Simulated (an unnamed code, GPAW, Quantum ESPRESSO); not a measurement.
**Simulated XPS, UPS and emission spectra of CsBr**

Wanted: projected DOS of CsBr, weighted into photoemission and X-ray emission spectra, at several levels of theory.

Main program and level: unnamed code, Quantum ESPRESSO 7.5 and GPAW 26.7.0; DFT, PBE, plane-wave PAW, default files, scalar-relativistic, in the first sound run; inputs show where later runs differ.

The database entry behind the starting cell differs from later determinations by our own check (0.1 to 0.3 % short, probably kX units), so it need not match the best structure at ambient conditions.

### Step 1. Set-up

Symmetry: Pm-3m, No. 221, cubic system. The conventional cell has a = 4.286 Å, b = 4.286 Å, c = 4.286 Å, α = 90.00°, β = 90.00°, γ = 90.00°. Nearest to Cs lie 8 Br at 3.71 Å. Nearest to Br lie 8 Cs at 3.71 Å. Farther neighbours and most contacts between anions are not listed.

### Step 2. The base run

First the ground state, then the DOS by atom and shell, which the cross sections turn into spectra. The DOS is taken on a denser mesh than the density.

input.yaml

```yaml
crystal:
  lattice:
    - [4.286, 0.0, 0.0]
    - [0.0, 4.286, 0.0]
    - [0.0, 0.0, 4.286]
  atoms:
    - { symbol: Cs, position: [0.0, 0.0, 0.0] }
    - { symbol: Br, position: [0.5, 0.5, 0.5] }
kpoints:
  mp_grid: { grid: [6, 6, 6] }
  band_path:
    path:
      - [[0.0, 0.0, 0.0], [0.0, 0.5, 0.0], [0.5, 0.5, 0.0], [0.0, 0.0, 0.0], [0.5, 0.5, 0.5], [0.0, 0.5, 0.0]]
      - [[0.5, 0.5, 0.5], [0.5, 0.5, 0.0]]
    npoints: 15
scf:
  occupations: { method: fermi_dirac, width: 0.02 }
  n_extra_bands: 8
hamiltonian:
  xc: pbe
  pseudopotentials: { kind: paw }
output:
  forces: true
  stress: true
  dos:
    projected: true
    de: 0.05
    e_range: [-36, 12]
    nscf_kmesh: { grid: [12, 12, 12] }
  fatbands: true
```

The run is started by

```sh
$ dft run input.yaml --threads 4 --pin off --max-ram 8192MiB --backend cpu --events-out ev --progress --plain --runs-dir out
```

Numbers of over 12 decimals in the logs are rounded to 6 here.

What it wrote:

```text
scf.n_extra_bands = 8 over 8 filled bands (N_el = 16.0): the run solves 16 bands
Engine: dft, aarch64-unknown-linux-gnu
Pseudopotentials: kind: paw
Pseudopotential: Cs, paw, valence charge 9, recommended cutoff 420 eV (normal), Cs.paw
Pseudopotential: Br, paw, valence charge 7, recommended cutoff 420 eV (normal), Br.paw
Functional definition: PBE
  parameter kappa = 0.804
  parameter beta = 0.066725
  exchange = pbe_x(kappa = kappa, mu = beta*pi^2/3)
  correlation = pbe_c(beta = beta)
Crystal: 2 atoms, lattice volume = 78.733 Å³
Basis set: ecut = 420 eV, 1551 PW (Γ), exchange–correlation on 60×60×60 points (8 copies of the dense FFT grid, shifted against one another)
Bands: 16, of which v1, the nominal top of the filled ones, is band 8 counted from 1 (7 counted from 0)
Symmetry: 48 space group operations
Space group: Pm-3m (ITA 221), of the structure as read, at distance tolerance 4.3e-5 Å
k-points: 20 of 216
Non-local potential: Cs, projectors of the file, l = 0: 3, l = 1: 2, l = 2: 2, l = 3: 2
Non-local potential: Br, projectors of the file, l = 0: 2, l = 1: 2, l = 2: 2
PAW form: soft (Blöchl's): semilocal exchange-correlation on the pseudo side does not see the compensation charge
PAW one-centre angular grid: Cs, 194 points (default); XC on 64 Gauss nodes
PAW one-centre angular grid: Br, 110 points (default); XC on 64 Gauss nodes
Initial density: superposition of atomic densities (neutral atoms: chi_scale 0, normalization atom), corrected by the library's trained network
Initial wavefunctions: pseudopotential atomic-orbital guess
Functional: x = pbe(κ = 0.804, μ = 0.219515), c = pbe(β = 0.066725)
SCF iter   1: F=—  HF=-8457.464428 eV  |F-HF|=—  |Δ(HF+E_count)|=         —  Δρ=3.43e-4  dr2=1.09e-4  ethr=1.77e-3  ⟨swp⟩=8.7  Hψ=2225  notcnv=0  defer=2
preconditioner: auto → Resta (q_TF=auto, 2.092 Å⁻¹)  ε∞=2.4  [insulator: Δε(μ)=4.534 eV  Ē_g=13.316 eV  σ=0.020 eV  W_gap=1.00  n_scr=18 (ndim 8)  ℏωp=15.7 eV  f_vac=0.000  D(μ)=0.00/eV (n_scr^D=0)  ε∞_Penn≈2.4]
SCF iter   2: F=—  HF=-8457.464762 eV  |F-HF|=—  |Δ(HF+E_count)|=   3.34e-4  Δρ=1.93e-4  dr2=3.28e-5  ethr=6.78e-7  ⟨swp⟩=3.1  Hψ=826  notcnv=0  defer=37
SCF iter   3: F=—  HF=-8457.464880 eV  |F-HF|=—  |Δ(HF+E_count)|=   1.17e-4  Δρ=3.92e-5  dr2=1.00e-6  ethr=2.05e-7  ⟨swp⟩=2.0  Hψ=513  notcnv=0  defer=37
iter 4 did not close the SCF: its close was put off for the readings that it lacked (scf_convergence_deferred on its scf_iter line)
SCF iter   4: F=-8457.464882 eV  HF=-8457.464882 eV  |F-HF|=4.52e-8  |Δ(HF+E_count)|=   2.82e-6  Δρ=1.03e-5  dr2=9.83e-8  ethr=6.27e-9  ⟨swp⟩=2.0  Hψ=423  notcnv=0  defer=37
iter 5 did not close the SCF: its close was put off for the readings that it lacked (scf_convergence_deferred on its scf_iter line)
SCF iter   5: F=-8457.464882 eV  HF=-8457.464882 eV  |F-HF|=1.22e-8  |Δ(HF+E_count)|=   8.74e-9  Δρ=2.36e-6  dr2=2.45e-9  ethr=6.15e-10  ⟨swp⟩=2.0  Hψ=418  notcnv=0  defer=37
SCF iter   6: F=-8457.464882 eV  HF=-8457.464882 eV  |F-HF|=1.49e-10  |Δ(HF+E_count)|=   1.31e-8  Δρ=3.14e-7  dr2=5.81e-11  ethr=1.53e-11  ⟨swp⟩=7.0  Hψ=1483  notcnv=0
SCF 1 converged in 6 iterations: F = -8457.464882 eV  dr2 = 5.81e-11
  greatest PAW one-centre occupation: 0.926 electrons in one spin orbital (limit 2), on the Cs atom at site 0 (counted from 0), in its partial waves of l = 0
NSCF: frozen V_eff on 92 k-points
NSCF: frozen V_eff on 84 k-points
SCF converged after 6 iterations
Free energy (F): -8457.464882 eV
Harris-Foulkes:  -8457.464882 eV  (|F-HF|=1.49e-10)
Internal energy: -8457.464882 eV  (E = F + TS)
E sigma→0 (E₀):  -8457.464882 eV
Fermi energy:    5.382578 eV
--- Per-component energies (eV) ---
  E_band       = -56.925834
  E_kinetic    = 277.032487
  E_local      = -413.864302  (includes V_loc(G=0)·N_el)
  E_nonlocal   = 100.347758
  E_hartree    = 121.764075
  E_xc         = -440.100427
  E_vxc        = -231.696683  (∫ρ·V_xc dr)
  E_paw        = -7313.296955  (= ΣΔE_a)
  E_vpaw       = -32.273206  (= ΣTr[D̂ρ^β])
  E_aug_tail   = -0.000001  (compensation charges beyond the density's cutoff)
  E_ewald      = -789.347517
  E_smearing   = -0.000000  (= −TS)
  E_closure    = -0.000000  (closes the sum)
  Σ components = -8457.464882   (vs F -8457.464882, Δ=0.00e0)
--- Forces (eV/Å), atoms counted from 1 ---
  atom   1  Cs     0.00000000     0.00000000     0.00000000
  atom   2  Br     0.00000000    -0.00000000     0.00000000
  max |Σ_I F_I| component: 8.94e-30 eV/Å
--- Stress (GPa, compression-positive) ---
        1.052979       0.000000       0.000000
       -0.000000       1.052979       0.000000
        0.000000       0.000000       1.052979
  P = ⅓ Tr σ = 1.0530 GPa (10.530 kbar)
--- Band table (eV; the first three rows and the last of 20) ---
  k-point 0: bands = [... 4 lower, -3.2553, 3.0981, 3.0981, 3.0981, 7.6267, 8.0229, 8.0229, 12.2398, ... 4 higher]
  k-point 1: bands = [... 4 lower, -3.2292, 2.6887, 3.0479, 3.0479, 8.1985, 8.2813, 8.6247, 12.0741, ... 4 higher]
  k-point 2: bands = [... 4 lower, -3.1756, 2.0461, 2.9438, 2.9438, 8.6667, 9.6167, 10.0089, 11.9545, ... 4 higher]
  k-point 19: bands = [... 4 lower, -3.6600, 1.9233, 1.9233, 1.9233, 11.4364, 11.4364, 11.4364, 12.2605, ... 4 higher]
```

Wall time 2 s (4 threads of Arm Neoverse V2, shared host); peak memory 0.34 GiB; 7 s of CPU time.

The column dr2 measures how far the density is from self-consistency, as an energy; F and HF (Harris–Foulkes) agree once it is small.

This step gave:

- free energy: -8457.4649 eV
- Fermi energy: 5.383 eV
- symmetry operations: 48
- pressure: 1.053 GPa
- gap on the k-mesh: 4.529 eV
- zero of energy: valence-band maximum
- share of occupied states in no projected shell: 0.0048 of the occupied states in the window
- gap on the path: 4.529 eV
- least direct gap on the path: 4.529 eV
- valence top on path: 0 eV

The electronic bands at the labelled points (eV, zero at the valence-band maximum; v1 is the highest filled band, c1 the lowest empty one):

```csv
point,v4,v3,v2,v1,c1,c2,c3
Γ,-6.35,0.00,0.00,0.00,4.53,4.92,4.92
0.47 of the way,-6.31,-0.68,-0.09,-0.09,5.26,5.70,6.03
X,-6.25,-1.32,-0.21,-0.21,5.94,7.32,7.78
0.47 of the way,-6.22,-0.97,-0.40,-0.12,5.91,6.41,7.77
M,-6.18,-0.57,-0.57,-0.01,5.28,5.51,7.24
0.53 of the way,-6.27,-0.75,-0.31,-0.10,5.74,6.07,6.73
Γ,-6.35,0.00,0.00,0.00,4.53,4.92,4.92
0.53 of the way,-6.56,-0.60,-0.60,-0.53,6.96,7.22,7.22
R,-6.76,-1.18,-1.18,-1.18,8.34,8.34,8.34
0.53 of the way,-6.49,-0.89,-0.69,-0.27,6.55,6.78,6.99
X,-6.25,-1.32,-0.21,-0.21,5.94,7.32,7.78
jump to R,-6.76,-1.18,-1.18,-1.18,8.34,8.34,8.34
0.53 of the way,-6.45,-0.85,-0.85,-0.60,6.54,6.73,7.54
M,-6.18,-0.57,-0.57,-0.01,5.28,5.51,7.24
```

Of the projections kept (Cs s, Cs p, Br s, Br p, not projected), the largest for each band there; the rest of the weight can lie on other orbitals:

```csv
point,v4,v3,v2,v1,c1,c2,c3
Γ,Cs p 0.98,Br p 0.97,Br p 0.97,Br p 0.97,Cs s 0.75,not projected 1.00,not projected 1.00
X,Cs p 1.00,Br p 0.80,Br p 0.98,Br p 0.98,not projected 1.00,Cs s 0.62,not projected 1.00
M,Cs p 1.00,Br p 0.94,Br p 0.94,Br p 1.00,not projected 0.53,not projected 1.00,not projected 1.00
Γ,Cs p 0.98,Br p 0.97,Br p 0.97,Br p 0.97,Cs s 0.75,not projected 1.00,not projected 1.00
R,Cs p 1.00,Br p 0.97,Br p 0.97,Br p 0.97,not projected 0.97,not projected 0.97,not projected 0.97
X,Cs p 1.00,Br p 0.80,Br p 0.98,Br p 0.98,not projected 1.00,Cs s 0.62,not projected 1.00
```

The electronic bands as a text plot (rows in eV):

```
    8.0 |       +   +                      ++++++++      ++++
    7.4 |     ++++++ ++++++++            ++ ++   +++   +++  +++++
    6.7 |    ++    +         +          ++++      +++++      +
    6.1 |   ++ +++++++    +++++       ++              ++++    +
    5.5 |  ++++      ++++++++++++   ++                         ++
    4.8 |+++                    ++++
    4.2 |
    3.6 |
    2.9 |
    2.3 |
    1.7 |
    1.0 |
    0.4 |
   -0.3 |*********************************         *******    ***
   -0.9 |   ***   ************           ***************  *******
   -1.5 |      ***                                      **
   -2.2 |
   -2.8 |
   -3.4 |
   -4.1 |
   -4.7 |
   -5.4 |
   -6.0 |   *******************                        ***     **
   -6.6 |********************************************************
         Γ      X      M          Γ            R        X|R     M
```

The DOS has structure finer than the step of the table below, so its rows give means over 1 eV, whole bins alone (the curve runs from -21.2 to 10.4 eV). Peaks (eV: height): total -19.7: 10.7, -12.3: 14.9, -6.8: 10.7, -6.3: 11.1; Cs 5p -6.8: 10.3, -6.3: 10.9; Br 4p -0.8: 7.17, -0.1: 10.4; Br 4s -12.3: 13.6; Cs 6s -19.6: 0.426, -12.3: 1.17, 6.4: 0.663, 8.6: 0.515.

* holds the states left over by the projection beside any projected weight of its own. Table of DOS by E, zero at the valence-band maximum; means over each step; values in states/eV/cell:

```csv
E (eV),total,Cs 5p,Br 4p,Br 4s,Cs 6s,Cs 6p*,Cs 5s
-20,2.00,5.1e-4,0.00666,2.5e-4,0.0591,0,1.93
-19,0,0,0,0,0,0,0
-18,0,0,0,0,0,0,0
-17,0,0,0,0,0,0,0
-16,0,0,0,0,0,0,0
-15,0,0,0,0,0,0,0
-14,0,0,0,0,0,0,0
-13,0.00168,3.5e-5,0,0.00158,6.1e-5,0,0
-12,2.00,0.0138,9.6e-4,1.86,0.120,0,0
-11,0,0,0,0,0,0,0
-10,0,0,0,0,0,0,0
-9,0,0,0,0,0,0,0
-8,0,0,0,0,0,0,0
-7,3.45,3.33,0.0775,0.0191,0.0220,0.00144,0
-6,2.55,2.52,0.0178,0.00557,0.0126,9.2e-4,0
-5,0,0,0,0,0,0,0
-4,0,0,0,0,0,0,0
-3,0,0,0,0,0,0,0
-2,0,0,0,0,0,0,0
-1,3.07,0,2.82,0.00597,0.129,0.111,0
0,2.93,0,2.85,0.00143,0.00914,0.0739,0
1,0,0,0,0,0,0,0
2,0,0,0,0,0,0,0
3,0,0,0,0,0,0,0
4,3.3e-5,0,0,0,2.5e-5,0,0
5,0.296,0,0.00438,0.0155,0.0711,0.205,0
6,2.65,0,0.0512,0.0546,0.499,2.05,0
7,2.48,0,0.0448,0.0141,0.299,2.12,0
8,3.12,0,0.0423,0.00461,0.122,2.95,0
9,2.80,0,0.0449,0.00869,0.328,2.42,0
```

This run's widths, added to any smearing of the DOS itself: Gaussian 0.45 eV, Lorentzian 0.2 eV plus 0.08 an eV of depth. Intensity against binding energy, zero at the valence-band maximum; values in % of the maximum within 13 eV:

```csv
binding energy (eV),21.2 eV,100 eV,1253.6 eV,1486.7 eV,5414.7 eV
0,57.8,62.5,60.3,56.6,31.7
2,3.58,4.06,3.86,3.69,2.55
4,3.23,3.54,3.45,3.43,3.31
6,53.4,52.0,53.4,53.4,53.5
8,9.42,10.3,10.1,10.1,10.2
10,1.62,5.37,3.70,3.69,4.04
12,-,44.2,24.2,24.1,28.0
14,-,7.44,4.28,4.27,5.00
16,-,3.35,2.13,2.14,2.68
18,-,7.63,5.08,5.11,6.90
20,-,27.0,18.1,18.2,25.0
```

Maxima picked by a test of local sharpness, so broad peaks and shoulders can be missing; peaks within 0.45 eV of a curve's cut are left out. Valence peaks, by row:

```csv
photon energy (eV),binding energy (eV),height (% of the maximum within 13 eV),main shell,its share (%)
21.2,6.552,100,Cs 5p,98.65
21.2,0.3519,92.34,Br 4p,99.44
100,19.7,29.95,Cs 5s,97.96
100,12.3,52.47,Br 4s,97.32
100,6.552,97.23,Cs 5p,96.75
100,0.3519,100,Br 4p,98.8
1254,19.7,20.03,Cs 5s,97.98
1254,12.3,28.63,Br 4s,95.89
1254,6.552,100,Cs 5p,97.67
1254,0.3519,96.43,Br 4p,99.05
1487,19.7,20.18,Cs 5s,98.01
1487,12.3,28.53,Br 4s,95.87
1487,6.552,100,Cs 5p,97.75
1487,0.3519,90.58,Br 4p,98.99
5415,19.7,27.67,Cs 5s,98.48
5415,12.3,33.1,Br 4s,96.04
5415,6.552,100,Cs 5p,98.16
5415,0.3519,50.66,Br 4p,98.02
```

Shapes are the site's partial DOS without matrix elements, which overweights lines from ligand s bands. The intensity by emission energy less the core level's binding energy, zero at the valence-band maximum; read off at these points; values in % of the unpolarised maximum:

```csv
emission energy less the core level's binding energy (eV),Br K-beta valence,Br L3-N1
-21.0,0.508,1.54
-20.0,0.576,1.96
-19.0,0.627,2.58
-18.0,0.671,3.53
-17.0,0.732,5.14
-16.0,0.818,8.13
-15.0,0.931,14.6
-14.0,1.08,31.5
-13.0,1.27,75.6
-12.3,1.43,99.8
-12.0,1.51,94.1
-11.0,1.83,44.6
-10.0,2.29,19.2
-9.0,2.99,10.2
-8.0,4.11,6.59
-7.0,5.66,5.47
-6.0,7.12,4.04
-5.0,9.33,2.56
-4.0,14.1,1.86
-3.0,25.0,1.47
-2.0,50.4,1.30
-1.0,91.1,1.48
-0.5,99.9,1.42
0.0,90.7,1.15
1.0,49.4,0.768
```

Shapes are the site's partial DOS without matrix elements, which overweights lines from ligand s bands. Emission peaks, by row:

```csv
line,energy (eV),height (%)
Br K-beta valence,-0.5019,100
Br L3-N1,-12.3,100
```

Table of broadened DOS, unweighted empty DOS by E, zero at the valence-band maximum; read off at these points:

```csv
E (eV),"broadened DOS, unweighted empty DOS (states/eV/cell)"
4.000,6.5e-5
4.250,0.00147
4.500,0.0145
4.750,0.0723
5.000,0.239
5.250,0.592
5.500,1.25
5.750,2.18
6.000,2.85
6.250,3.02
6.500,2.85
6.750,2.32
7.000,2.08
7.250,2.61
7.500,3.08
7.750,3.12
8.000,3.22
8.250,3.19
8.500,3.38
8.573,3.40
8.750,3.16
9.000,2.62
9.250,2.32
9.500,1.98
9.750,1.49
```

The spectra weight each projected shell by its atomic cross section (Dirac–Hartree–Slater) and angular factor, for unpolarised light with the analyser at 60° from the beam. Broadening, on top of any smearing of the DOS itself: a Gaussian of 0.45 eV and a Lorentzian of 0.2 eV plus 0.08 times the binding energy (full widths), Fermi edge at 300 K. Curves are cut 10 eV under the photon energy, above any shell that the free atom's threshold puts out of reach, or at the lower edge of the window: 11.2 eV at 21.2 eV, 21.3 eV at 100 eV, 21.3 eV at 1253.6 eV, 21.3 eV at 1486.7 eV and 21.3 eV at 5414.7 eV. A star in tables and legends marks shells that hold the states left over by the projection (0.5 % of the filled ones), a stand-in for orbitals that the files don't project on. Dipole terms alone, which is rough above 3 keV; no background, satellites or final-state effects.

How the area divides among the shells (%):

```csv
shell,21.2 eV,100 eV,1253.6 eV,1486.7 eV,5414.7 eV
Cs 5s,0.0,17.8,14.2,14.6,21.3
Cs 5p,56.6,31.9,39.5,40.2,42.7
Br 4s,0.0,22.4,14.3,14.6,17.9
Br 4p,43.4,27.6,31.8,30.4,17.8
```

Cross sections used, in Mb an electron:

```csv
shell,21.2 eV,100 eV,1253.6 eV,1486.7 eV,5414.7 eV
Cs 5s,-,0.057,0.0017,0.0013,1.1e-4
Cs 5p,4.1,0.037,0.0015,0.0011,7.5e-5
Br 4s,-,0.072,0.0017,0.0013,9.5e-5
Br 4p,3.2,0.032,0.0013,8.7e-4,3.2e-5
```

At this level the gap is 4.53 eV on the path.

(Continued in part 2 of 6.)

[Logs are printed without paths, hosts, clocks, repeated set-up lines and the standing remarks that a program may print on its own settings, such as how far it seeks lower states.]

[Hosts, paths, dates, database ids (printed as entryN), source tags and the programs' standing remarks are cut or masked in the printed files.]

[Maps of the electrostatic potential energy from the unnamed code leave out the sawtooth potential of an applied field or a dipole correction, so their vacuum need not be flat; work functions include it.]

[Peak lists hold at most the 14 tallest peaks of each spectrum; further lines can be left out.]
